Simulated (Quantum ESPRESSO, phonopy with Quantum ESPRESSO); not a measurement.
# Grüneisen parameters and expansion of Be2C (Fm-3m), part 8 of 9

Aim: how the vibrations of Be2C shift with volume, and the expansion that follows.

Measurements to reproduce:
- heat capacity C_P per formula unit 43.3 J/mol/K near room temperature (given in “High-Throughput Prediction of Finite-Temperature Properties using the Quasi-Harmonic Approximation”, 2016, arXiv:1603.06924)

Quantum ESPRESSO 7.5; DFT LDA, scalar-relativistic, plane waves, GBRV ultrasoft pseudopotentials.

So far. Step 17 (Self-consistent run, V/V0 1.03): The run ends at a pressure of -6.13 GPa. Step 18 (Born charges and dielectric tensor): The Born charges sum to zero within 0.030 e; the rest is removed before use. Acoustic frequencies in this log differ from zero by the error of the sum rule, which ph.x does not impose.

The database entry behind the starting cell differs from later determinations by our own check (0.1 to 0.3 % short, probably kX units), so it need not match the best structure at ambient conditions.

**20. Lattice dynamics at this volume, V/V0 1.03**

This step: DFT LDA, scalar-relativistic, plane waves, GBRV ultrasoft pseudopotentials (phonopy with Quantum ESPRESSO 4.10.0 / 7.5).

Elapsed: 4.3 min, on 4 threads of Arm Neoverse N1, shared host; 16 min of CPU time.

Phonopy, LO-TO term from ph.x's tensors. Phonon branches along the path, in cm⁻¹:

```
    point  branch 1  branch 2  branch 3  branch 4  branch 5  branch 6  branch 7  branch 8  branch 9
        Γ         0         0         0       640       640       698       698       698       936
  halfway       301       301       552       581       603       603       723       723       943
        X       405       405       426       612       612       723       723       777       954
  halfway       410       415       446       604       633       722       727       765       938
        U       410       443       502       577       677       717       731       736       896
jump to K       410       443       502       577       677       717       731       736       896
  halfway       319       375       533       592       601       676       696       722       892
        Γ         0         0         0       640       640       698       698       698       936
  halfway       296       296       454       630       630       677       677       699       905
        L       424       424       605       605       624       666       666       796       800
  halfway       435       465       512       588       648       670       738       784       828
        W       383       451       580       580       627       701       701       827       857
  halfway       391       441       466       620       625       697       753       757       923
        X       405       405       426       612       612       723       723       777       954
```

The phonon branches as a text plot (rows in cm⁻¹):

```
    934 |****************          *********                 ****
    894 |                **     ***         ***             *
    855 |                  *****               *       *****
    815 |                                       ************
    775 |          ******   **                  *   ***     *****
    735 |    ***************  ***              *     ****   *****
    696 |****             *********************     *   *******
    656 |* **   **      **  **  ***********  ************
    616 | ***************     ********     *********     ********
    576 |     **         ** *****              *  *********
    537 |     ****         *    *            **     *  **  **
    497 |                ** **                       **
    457 |         ***  ** **  **            *       ***********
    417 |    *     *********     **             ***** ***     ***
    378 |         *         *****              *         ******
    338 |       **              *          * **
    298 |  ** **                 ****       *
    258 |                        **      **
    219 |    *                     **      *
    179 |  **                      **
    139 | *                          *  ***
     99 | *                          *  *
     60 |
     20 |*                            **
         Γ           X  U|K            Γ         L        W     X
```

No mode is imaginary beyond numerical noise along the path. The highest zone-centre mode (no LO–TO term) moved by -3.5 % for a volume change of +3.0 %.

The time given is that of the 2 pw.x runs on displaced cells behind this step.

**21. Self-consistent run, V/V0 0.97**

A tight ground state at this cell gives the energy of this member; its pressure is the stress at this cutoff, which can carry an offset from the finite basis.

This step: DFT LDA, scalar-relativistic, plane waves, GBRV ultrasoft pseudopotentials (Quantum ESPRESSO 7.5).

System of this step: Be2C. The structure is cubic, space group Fm-3m (No. 225). Conventional cell: a = 4.226 Å, b = 4.226 Å, c = 4.226 Å, α = 90.00°, β = 90.00°, γ = 90.00°. Nearest to Be lie 4 C at 1.83 Å. Nearest to C lie 8 Be at 1.83 Å. Farther neighbours are not listed.

The input, scf.in:

```
&CONTROL
  calculation = 'scf'
  prefix      = 'x'
  outdir      = './tmp'
  pseudo_dir  = './pseudo'
  tprnfor     = .true.
  tstress     = .true.
/
&SYSTEM
  ibrav       = 0
  nat         = 3
  ntyp        = 2
  ecutwfc     = 45.0
  ecutrho     = 270.0
  occupations = 'fixed'
  nbnd        = 8
/
&ELECTRONS
  conv_thr         = 1.0d-12
  mixing_beta      = 0.7
  electron_maxstep = 100
/
ATOMIC_SPECIES
 Be      9.0122  Be.upf
 C      12.0110  C.upf
CELL_PARAMETERS angstrom
     0.000000000    2.113176450    2.113176450
     2.113176450    0.000000000    2.113176450
     2.113176450    2.113176450    0.000000000
ATOMIC_POSITIONS crystal
 Be     0.250000000   0.250000000   0.250000000
 Be     0.750000000   0.750000000   0.750000000
 C      0.000000000   0.000000000   0.000000000
K_POINTS automatic
 12 12 12 0 0 0
```

Run with:

```bash
$ OMP_NUM_THREADS=1 mpirun -n 4 pw.x -nk 4 -in scf.in > scf.out
```

The program printed:

```text
[banner, memory and clock lines left out]
Program PWSCF v.7.5

     Message from routine setup:
     using ibrav=0 with symmetry is DISCOURAGED, use correct ibrav instead

     G-vector sticks info

     bravais-lattice index     =            0
     lattice parameter (alat)  =       5.6474  a.u.
     unit-cell volume          =     127.3602 (a.u.)^3
     number of atoms/cell      =            3
     number of atomic types    =            2
     number of electrons       =        12.00
[...]
atom    3 type  2   force =     0.00000000    0.00000000    0.00000000

     Total force =     0.000000     Total SCF correction =     0.000000

     Computing stress (Cartesian axis) and pressure

          total   stress  (Ry/bohr**3)                   (kbar)     P=       68.90
   0.00046840  -0.00000000   0.00000000           68.90       -0.00        0.00
  -0.00000000   0.00046840   0.00000000           -0.00       68.90        0.00
   0.00000000  -0.00000000   0.00046840            0.00       -0.00       68.90

     XML data file, charge density, pseudopotentials, collected wavefunctions
[key lines of the parts left out:]
!    total energy              =     -67.58218518 Ry
convergence has been achieved in  12 iterations
```

The job ended after 4.6 s (4 MPI ranks).

The run ends at a pressure of 6.89 GPa.

**22. Zone-centre response**

In a polar crystal the Born charges and ε∞ give the long-range dipole term that a finite supercell misses. They are those of this k-mesh and were not tested on a denser one; where the gap is small they converge slowly, and the LO modes with them.

The input, ph.in:

```
phonons
&INPUTPH
  prefix = 'x'
  outdir = './tmp'
  fildyn = 'x.dyn'
  tr2_ph = 1.0d-18
  epsil  = .true.
/
0.000000000 0.000000000 0.000000000
```

scf.in is that of step 21.

Run with:

```bash
$ OMP_NUM_THREADS=1 mpirun -n 4 ph.x -nk 4 -in ph.in > ph.out
```

The program printed:

```text
[banner, memory and clock lines left out]
Program PHONON v.7.5

     ./tmp/x.save/

     IMPORTANT: XC functional enforced from input :
     Exchange-correlation= PZ
                           (   1   1   0   0   0   0   0)
     Any further DFT definition will be discarded
     Please, verify this is what you really want

     G-vector sticks info

     Reading collected, re-writing distributed wavefunctions in ./tmp/

     Number and degeneracy of irreps per q-point
       N         xq(1)         xq(2)         xq(3)   N irreps
[...]
freq (    1) =      -0.889767 [THz] =     -29.679436 [cm-1]
     freq (    2) =      -0.889767 [THz] =     -29.679436 [cm-1]
     freq (    3) =      -0.889767 [THz] =     -29.679436 [cm-1]
[...]
freq (    8) =      22.435277 [THz] =     748.360271 [cm-1]
     freq (    9) =      22.435277 [THz] =     748.360271 [cm-1]
 **************************************************************************

     Mode symmetry, O_h (m-3m)  point group:

     freq (   1-   3) =        -29.7  [cm-1]   --> T_1u G_15  G_4- I
     freq (   4-   6) =        711.3  [cm-1]   --> T_1u G_15  G_4- I
     freq (   7-   9) =        748.4  [cm-1]   --> T_2g G_25' G_5+ R
```

It took 83 s on 4 MPI ranks.

The Born charges sum to zero within 0.030 e; the rest is removed before use. Acoustic frequencies in this log differ from zero by the error of the sum rule, which ph.x does not impose.

**23. A displaced supercell**

One atom (for the harmonic constants) or a pair of atoms (for the cubic ones) is moved by a few hundredths of an ångström; the forces on all atoms give a column of force constants. The threshold is tight because the forces are small.

System of this step: Be2C. The structure is monoclinic, space group Cm (No. 8). The conventional cell has a = 10.352 Å, b = 5.977 Å, c = 5.977 Å, α = 90.00°, β = 125.26°, γ = 90.00°. Nearest to Be lie 4 C at 1.81 to 1.85 Å. Be has 4 C at 1.83 Å nearest. Nearest to Be lie 4 C at 1.83 Å. Be has 4 C at 1.83 Å nearest. Farther neighbours are not listed.

The input, disp-00001.in:

```
&CONTROL
  calculation = 'scf'
  prefix      = 'x'
  outdir      = './tmp'
  pseudo_dir  = './pseudo'
  tprnfor     = .true.
  disk_io     = 'none'
/
&SYSTEM
  ibrav       = 0
  nat         = 24
  ntyp        = 2
  ecutwfc     = 45.0
  ecutrho     = 270.0
  occupations = 'fixed'
  nbnd        = 50
/
&ELECTRONS
  conv_thr         = 1.0d-11
  mixing_beta      = 0.7
  electron_maxstep = 100
/
ATOMIC_SPECIES
 Be      9.0122  Be.upf
 C      12.0110  C.upf
CELL_PARAMETERS angstrom
     0.000000000    4.226352899    4.226352899
     4.226352899    0.000000000    4.226352899
     4.226352899    4.226352899    0.000000000
ATOMIC_POSITIONS crystal
 Be     0.128346180   0.125000000   0.125000000
 Be     0.625000000   0.125000000   0.125000000
 Be     0.125000000   0.625000000   0.125000000
 Be     0.625000000   0.625000000   0.125000000
 Be     0.125000000   0.125000000   0.625000000
 Be     0.625000000   0.125000000   0.625000000
 Be     0.125000000   0.625000000   0.625000000
 Be     0.625000000   0.625000000   0.625000000
 Be     0.375000000   0.375000000   0.375000000
 Be     0.875000000   0.375000000   0.375000000
 Be     0.375000000   0.875000000   0.375000000
 Be     0.875000000   0.875000000   0.375000000
 Be     0.375000000   0.375000000   0.875000000
 Be     0.875000000   0.375000000   0.875000000
 Be     0.375000000   0.875000000   0.875000000
 Be     0.875000000   0.875000000   0.875000000
 C      0.000000000   0.000000000   0.000000000
 C      0.500000000   0.000000000   0.000000000
 C      0.000000000   0.500000000   0.000000000
 C      0.500000000   0.500000000   0.000000000
 C      0.000000000   0.000000000   0.500000000
 C      0.500000000   0.000000000   0.500000000
 C      0.000000000   0.500000000   0.500000000
 C      0.500000000   0.500000000   0.500000000
K_POINTS automatic
 4 4 4 0 0 0
```

Run with:

```bash
$ OMP_NUM_THREADS=1 mpirun -n 2 pw.x -nk 2 -in disp-00001.in > disp-00001.out
```

The program printed:

```text
[banner, memory and clock lines left out]
Program PWSCF v.7.5

     Message from routine setup:
     using ibrav=0 with symmetry is DISCOURAGED, use correct ibrav instead

     G-vector sticks info

     bravais-lattice index     =            0
     lattice parameter (alat)  =      11.2948  a.u.
     unit-cell volume          =    1018.8820 (a.u.)^3
     number of atoms/cell      =           24
     number of atomic types    =            2
     number of electrons       =        96.00
[...]
atom    1 type  1   force =     0.00022008   -0.00826500   -0.00826500
     atom    2 type  1   force =    -0.00000091    0.00111056    0.00111056
     atom    3 type  1   force =     0.00058777   -0.00046641    0.00051818
[...]
atom   23 type  2   force =    -0.00002370   -0.00003135   -0.00003135
     atom   24 type  2   force =     0.00002537   -0.00003211   -0.00003211

     Total force =     0.013223     Total SCF correction =     0.000001
     Message from routine punch:
     Nothing written, as per user request (disk_io='none')
[key lines of the parts left out:]
!    total energy              =    -540.65701585 Ry
convergence has been achieved in  15 iterations
```

It took 4.6 min on 2 MPI ranks; 9.1 min of CPU time.

**24. Phonons, V/V0 0.97**

This step: DFT LDA, scalar-relativistic, plane waves, GBRV ultrasoft pseudopotentials (phonopy with Quantum ESPRESSO 4.10.0 / 7.5).

Wall time 4.6 min (4 threads).

No mode is imaginary beyond numerical noise along the path. The highest zone-centre mode (no LO–TO term) moved by +3.6 % for a volume change of -3.0 %.

The time given is that of the 2 pw.x runs on displaced cells behind this step.

**25. Self-consistent run, V/V0 1.05**

A tight ground state at this cell gives the energy of this member; its pressure is the stress at this cutoff, which can carry an offset from the finite basis.

This step: DFT LDA, scalar-relativistic, plane waves, GBRV ultrasoft pseudopotentials (Quantum ESPRESSO 7.5).

System of this step: Be2C. Symmetry: Fm-3m, No. 225, cubic system. The conventional cell has a = 4.339 Å, b = 4.339 Å, c = 4.339 Å, α = 90.00°, β = 90.00°, γ = 90.00°. Nearest to Be lie 4 C at 1.88 Å. Nearest to C lie 8 Be at 1.88 Å. Farther neighbours are not listed.

scf.in: that of step 22 with these lines changed.

```diff
@@ -26,5 +26,5 @@
 CELL_PARAMETERS angstrom
-     0.000000000    2.113176450    2.113176450
-     2.113176450    0.000000000    2.113176450
-     2.113176450    2.113176450    0.000000000
+     0.000000000    2.169742939    2.169742939
+     2.169742939    0.000000000    2.169742939
+     2.169742939    2.169742939    0.000000000
 ATOMIC_POSITIONS crystal
```

Run with:

```bash
$ OMP_NUM_THREADS=1 mpirun -n 4 pw.x -nk 4 -in scf.in > scf.out
```

The program printed:

```text
[banner, memory and clock lines left out]
Program PWSCF v.7.5

     Message from routine setup:
     using ibrav=0 with symmetry is DISCOURAGED, use correct ibrav instead

     G-vector sticks info

     bravais-lattice index     =            0
     lattice parameter (alat)  =       5.7986  a.u.
     unit-cell volume          =     137.8642 (a.u.)^3
     number of atoms/cell      =            3
     number of atomic types    =            2
     number of electrons       =        12.00
[...]
atom    3 type  2   force =    -0.00000000    0.00000000    0.00000000

     Total force =     0.000000     Total SCF correction =     0.000000

     Computing stress (Cartesian axis) and pressure

          total   stress  (Ry/bohr**3)                   (kbar)     P=      -97.50
  -0.00066279   0.00000000   0.00000000          -97.50        0.00        0.00
   0.00000000  -0.00066279   0.00000000            0.00      -97.50        0.00
   0.00000000   0.00000000  -0.00066279            0.00        0.00      -97.50

     XML data file, charge density, pseudopotentials, collected wavefunctions
[key lines of the parts left out:]
!    total energy              =     -67.58097311 Ry
convergence has been achieved in  15 iterations
```

It took 6 s on 4 MPI ranks; 24 s of CPU time.

The run ends at a pressure of -9.75 GPa.

**26. Zone-centre response**

In a polar crystal the Born charges and ε∞ give the long-range dipole term that a finite supercell misses. They are those of this k-mesh and were not tested on a denser one; where the gap is small they converge slowly, and the LO modes with them.

ph.in is that of step 22.

scf.in is that of step 25.

Run with:

```bash
$ OMP_NUM_THREADS=1 mpirun -n 4 ph.x -nk 4 -in ph.in > ph.out
```

The program printed:

```text
[banner, memory and clock lines left out]
Program PHONON v.7.5

     ./tmp/x.save/

     IMPORTANT: XC functional enforced from input :
     Exchange-correlation= PZ
                           (   1   1   0   0   0   0   0)
     Any further DFT definition will be discarded
     Please, verify this is what you really want

     G-vector sticks info

     Reading collected, re-writing distributed wavefunctions in ./tmp/

     Number and degeneracy of irreps per q-point
       N         xq(1)         xq(2)         xq(3)   N irreps
[...]
freq (    1) =      -0.425358 [THz] =     -14.188404 [cm-1]
     freq (    2) =      -0.425358 [THz] =     -14.188404 [cm-1]
     freq (    3) =      -0.425358 [THz] =     -14.188404 [cm-1]
[...]
freq (    8) =      20.431192 [THz] =     681.511212 [cm-1]
     freq (    9) =      20.431192 [THz] =     681.511212 [cm-1]
 **************************************************************************

     Mode symmetry, O_h (m-3m)  point group:

     freq (   1-   3) =        -14.2  [cm-1]   --> T_1u G_15  G_4- I
     freq (   4-   6) =        618.0  [cm-1]   --> T_1u G_15  G_4- I
     freq (   7-   9) =        681.5  [cm-1]   --> T_2g G_25' G_5+ R
```

The job ended after 91 s (4 MPI ranks; 6 min of CPU time).

ε∞:

```
6.96 0.00 0.00
0.00 6.96 0.00
0.00 0.00 6.96
```

The Born charges sum to zero within 0.029 e; the rest is removed before use. Acoustic frequencies in this log differ from zero by the error of the sum rule, which ph.x does not impose.

**27. Forces on a displaced cell**

One atom (for the harmonic constants) or a pair of atoms (for the cubic ones) is moved by a few hundredths of an ångström; the forces on all atoms give a column of force constants. The threshold is tight because the forces are small.

System of this step: Be2C. It takes space group Cm (No. 8, monoclinic). The conventional cell has a = 10.630 Å, b = 6.137 Å, c = 6.137 Å, α = 90.00°, β = 125.26°, γ = 90.00°. Nearest to Be lie 4 C at 1.86 to 1.90 Å. Be has 4 C at 1.88 Å nearest. Nearest to Be lie 4 C at 1.88 Å. Be has 4 C at 1.88 Å nearest. Farther neighbours are not listed.

disp-00001.in: that of step 23 with these lines changed.

```diff
@@ -26,7 +26,7 @@
 CELL_PARAMETERS angstrom
-     0.000000000    4.226352899    4.226352899
-     4.226352899    0.000000000    4.226352899
-     4.226352899    4.226352899    0.000000000
+     0.000000000    4.339485877    4.339485877
+     4.339485877    0.000000000    4.339485877
+     4.339485877    4.339485877    0.000000000
 ATOMIC_POSITIONS crystal
- Be     0.128346180   0.125000000   0.125000000
+ Be     0.128258943   0.125000000   0.125000000
  Be     0.625000000   0.125000000   0.125000000
```

Run with:

```bash
$ OMP_NUM_THREADS=1 mpirun -n 2 pw.x -nk 2 -in disp-00001.in > disp-00001.out
```

The program printed:

```text
[banner, memory and clock lines left out]
Program PWSCF v.7.5

     Message from routine setup:
     using ibrav=0 with symmetry is DISCOURAGED, use correct ibrav instead

     G-vector sticks info

     bravais-lattice index     =            0
     lattice parameter (alat)  =      11.5972  a.u.
     unit-cell volume          =    1102.9135 (a.u.)^3
     number of atoms/cell      =           24
     number of atomic types    =            2
     number of electrons       =        96.00
[...]
atom    1 type  1   force =     0.00016920   -0.00682691   -0.00682691
     atom    2 type  1   force =    -0.00000103    0.00104563    0.00104563
     atom    3 type  1   force =     0.00055068   -0.00045524    0.00049049
[...]
atom   23 type  2   force =    -0.00002159   -0.00002664   -0.00002664
     atom   24 type  2   force =     0.00002284   -0.00002720   -0.00002720

     Total force =     0.011031     Total SCF correction =     0.000000
     Message from routine punch:
     Nothing written, as per user request (disk_io='none')
[key lines of the parts left out:]
!    total energy              =    -540.64732896 Ry
convergence has been achieved in  15 iterations
```

Elapsed: 4.9 min, on 2 MPI ranks; 9.8 min of CPU time.

(Part 8 of 9 ends here.)

[Logs are printed without paths, hosts, clocks, repeated set-up lines and the standing remarks that a program may print on its own settings, such as how far it seeks lower states.]

[Hosts, paths, dates, database ids (printed as entryN), source tags and the programs' standing remarks are cut or masked in the printed files.]

[A step with changed settings may run another functional than the one named; its input shows which.]

[Of the runs on displaced cells, only some may be shown.]
